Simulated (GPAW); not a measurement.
# Monolayer ZrBrN: surface electronic structure, part 4 of 5

Aim: the bands that angle-resolved photoemission would see on monolayer ZrBrN, and the vacuum level.

GPAW 26.7.0; DFT, PBEsol, PAW datasets of GPAW, plane waves, scalar-relativistic.

So far, gap on the k-mesh (eV): step 2 (the crystal that the slab is cut from) 1.51.

**4. Layer-resolved bands, DOS and potential (continued)**

Peaks of A(k,E) at the labelled points: for each region the eleven nearest the zero at most, each over 6 % of that point's highest, and the highest may be left out; weight and spread sum the levels within three half widths or 0.3 eV, so near peaks share levels. Peaks of the spectral function, the first 40 of 100 rows:

```
point  weight on  E (eV)  A (1/eV)  weight near the peak  rms spread of levels (eV)
    X      total   -4.12     8.018                     2                          0
    X      total   -3.18     14.56                     4                      0.028
    X      total   -2.78     8.597                     2                          0
    X      total   -1.04     12.56                     4                      0.042
    X      total    3.58     10.86                     4                      0.057
    X      total    3.66     10.86                     4                      0.057
    X        top   -4.12     3.117                 0.785                          0
    X        top    -3.2     1.923                  0.48                      0.024
    X        top   -2.78     3.616                 0.892                          0
    X        top      -1     4.032                  1.07                      0.026
    X        top    3.58      1.95                 0.723                      0.057
    X        top    3.66     1.978                 0.723                      0.057
    X     middle   -4.12     1.785                  0.43                          0
    X     middle   -3.18     10.84                  3.04                      0.028
    X     middle   -2.78     1.364                 0.217                          0
    X     middle   -1.08     7.234                  1.86                      0.018
    X     middle    3.58     6.955                 2.554                      0.057
    X     middle    3.66     6.901                 2.554                      0.057
    Γ      total   -3.84     9.165                     3                      0.051
    Γ      total   -2.28       7.5                     3                      0.082
    Γ      total   -1.64     4.876                     2                      0.097
    Γ      total   -1.46     4.862                     2                      0.097
    Γ      total   -0.98     4.315                     1                          0
    Γ      total   -0.44     4.243                     1                          0
    Γ      total       0     4.176                     1                          0
    Γ      total    2.04     4.056                     1                          0
    Γ      total    3.02     4.655                     2                      0.095
    Γ      total     3.2     4.656                     2                      0.095
    Γ      total    4.42     5.076                     2                      0.073
    Γ        top   -3.84     1.193                 0.336                      0.037
    Γ        top   -2.28     2.785                 1.025                      0.076
    Γ        top   -1.64      2.22                 0.949                      0.097
    Γ        top   -1.46     2.315                 0.949                      0.097
    Γ        top   -0.98     1.931                 0.455                          0
    Γ        top   -0.44     1.255                 0.298                          0
    Γ        top       0     0.379                 0.078                          0
    Γ        top    2.04     0.357                 0.084                          0
    Γ        top    3.02     1.219                 0.571                      0.094
    Γ        top     3.2     1.426                 0.571                      0.094
    Γ        top    4.54     1.842                  0.56                      0.063
```

From the valence-band maximum. The planar mean, electrostatic potential by z:

```
z (Å)  planar mean, electrostatic potential (eV)
  0.0                                       6.21
  0.5                                       6.21
  1.0                                       6.21
  1.5                                       6.21
  2.0                                       6.21
  2.5                                       6.21
  3.0                                       6.21
  3.5                                       6.21
  4.0                                       6.21
  4.5                                       6.21
  5.0                                       6.20
  5.5                                       6.15
  6.0                                       5.91
  6.5                                       4.70
  7.0                                     -0.792
  7.5                                      -9.06
  8.0                                      -2.45
  8.5                                       1.03
  9.0                                      -3.63
  9.5                                      -12.5
 10.0                                      -12.6
 10.5                                      -10.8
 11.0                                      -12.7
 11.5                                      -13.2
 12.0                                      -5.22
 12.5                                      0.722
 13.0                                      -1.08
 13.5                                      -8.89
 14.0                                      -2.58
 14.5                                       4.19
 15.0                                       5.81
 15.5                                       6.13
 16.0                                       6.19
 16.5                                       6.21
 17.0                                       6.21
 17.5                                       6.21
 18.0                                       6.21
 18.5                                       6.21
 19.0                                       6.21
 19.5                                       6.21
 20.0                                       6.21
 20.5                                       6.21
```

The DOS has structure finer than the step of the table below, so its rows give means over 0.5 eV, whole bins alone (the curve runs from -15.8 to 5.24 eV). Peaks (eV: height): -14.06: 8.06, -3.76: 10.2, -2.66: 8.36, -1.56: 7.80, 3.04: 6.50, 3.34: 9.37, 4.24: 5.24.

DOS against E, zero at the valence-band maximum; means over each step:

E (eV), DOS (states/eV/cell) and a bar:
```
    -15.5        0.0 
    -15.0        0.0 
    -14.5        2.0 #######
    -14.0        5.9 ######################
    -13.5        0.8 ###
    -13.0        3.3 ############
    -12.5        3.5 #############
    -12.0        0.5 ##
    -11.5        0.0 
    -11.0        0.0 
    -10.5        0.0 
    -10.0        0.0 
     -9.5        0.0 
     -9.0        0.0 
     -8.5        0.0 
     -8.0        0.0 
     -7.5        0.0 
     -7.0        0.0 
     -6.5        0.0 
     -6.0        0.0 
     -5.5        0.0 
     -5.0        0.8 ###
     -4.5        3.0 ###########
     -4.0        5.5 ####################
     -3.5        8.1 ##############################
     -3.0        5.5 ####################
     -2.5        5.8 #####################
     -2.0        6.2 #######################
     -1.5        6.7 #########################
     -1.0        4.1 ###############
     -0.5        2.2 ########
      0.0        0.3 #
      0.5        0.0 
      1.0        0.0 
      1.5        0.0 
      2.0        0.1 
      2.5        0.8 ###
      3.0        5.3 ####################
      3.5        7.1 ##########################
      4.0        3.9 ###############
      4.5        3.9 ###############
```

Electrostatic potential energy averaged over the atom's compensation charge by atom:

```
atom  electrostatic potential energy averaged over the atom's compensation charge (eV)
 Br1                                                                              -117
 Zr2                                                                               -99
  N3                                                                              -184
  N4                                                                              -184
 Zr5                                                                               -99
 Br6                                                                              -117
```

States with weight above 0.08 nearest the zero at X of the zone, within the window kept, -4.9 to 4.9 eV (levels that the program groups as degenerate share a row):

```
E (eV)  weight, total  weight, top  weight, middle
 -4.11           2.00         0.79            0.43
 -3.20           2.00         0.36            1.27
 -3.15           2.00         0.12            1.76
 -2.77           2.00         0.89            0.22
 -1.08           2.00         0.12            1.77
 -1.00           2.00         0.95            0.09
  3.57           2.00         0.35            1.29
  3.68           2.00         0.37            1.26
```

States with weight above 0.08 nearest the zero at Γ of the zone, within the window kept, -4.9 to 4.9 eV (levels that the program groups as degenerate share a row):

```
E (eV)  weight, total  weight, top  weight, middle
 -2.34           1.00         0.36            0.28
 -2.26           1.00         0.41            0.18
 -2.14           1.00         0.26            0.49
 -1.65           1.00         0.46            0.08
 -1.45           1.00         0.49            0.02
 -0.97           1.00         0.46            0.09
 -0.44           1.00         0.30            0.40
  0.00           1.00         0.08            0.84
  2.05           1.00         0.08            0.83
  3.02           1.00         0.26            0.49
```

States with weight above 0.08 nearest the zero at Y of the zone, within the window kept, -4.9 to 4.9 eV (levels that the program groups as degenerate share a row):

```
E (eV)  weight, total  weight, top  weight, middle
 -3.85           2.00         0.51            0.99
 -3.47           2.00         0.17            1.66
 -3.43           2.00         0.08            1.85
 -2.91           2.00         0.93            0.14
 -1.81           2.00         0.66            0.67
 -0.89           2.00         0.90            0.19
  2.71           2.00         0.53            0.94
  3.73           2.00         0.49            1.01
  4.24           2.00         0.37            1.27
```

States with weight above 0.08 nearest the zero at S of the zone, within the window kept, -4.9 to 4.9 eV (levels that the program groups as degenerate share a row):

```
E (eV)  weight, total  weight, top  weight, middle
 -4.92           2.00         0.22            1.56
 -3.54           2.00         0.85            0.30
 -2.60           2.00         0.95            0.10
 -2.44           2.00         0.48            1.04
 -1.82           2.00         0.62            0.75
 -1.65           2.00         0.17            1.65
  2.92           2.00         0.59            0.82
  3.53           2.00         0.27            1.47
  4.80           2.00         0.46            1.08
```

The largest force component on a free atom is 0.023 eV/Å, so the atoms are at rest for these settings too.

Cost of the run (GPAW, SCF and bands, PBEsol, ZrBrN, 6 atoms, k-mesh 8×8×1, cutoff 500 eV): 3.9 min of wall time on 4 MPI ranks of Arm Neoverse V1, shared host.

(Part 4 of 5 ends here.)

[Logs are printed without paths, hosts, clocks, repeated set-up lines and the standing remarks that a program may print on its own settings, such as how far it seeks lower states.]

[Hosts, paths, dates, database ids (printed as entryN), source tags and the programs' standing remarks are cut or masked in the printed files.]

[Maps of the electrostatic potential energy from the unnamed code leave out the sawtooth potential of an applied field or a dipole correction, so their vacuum need not be flat; work functions include it.]
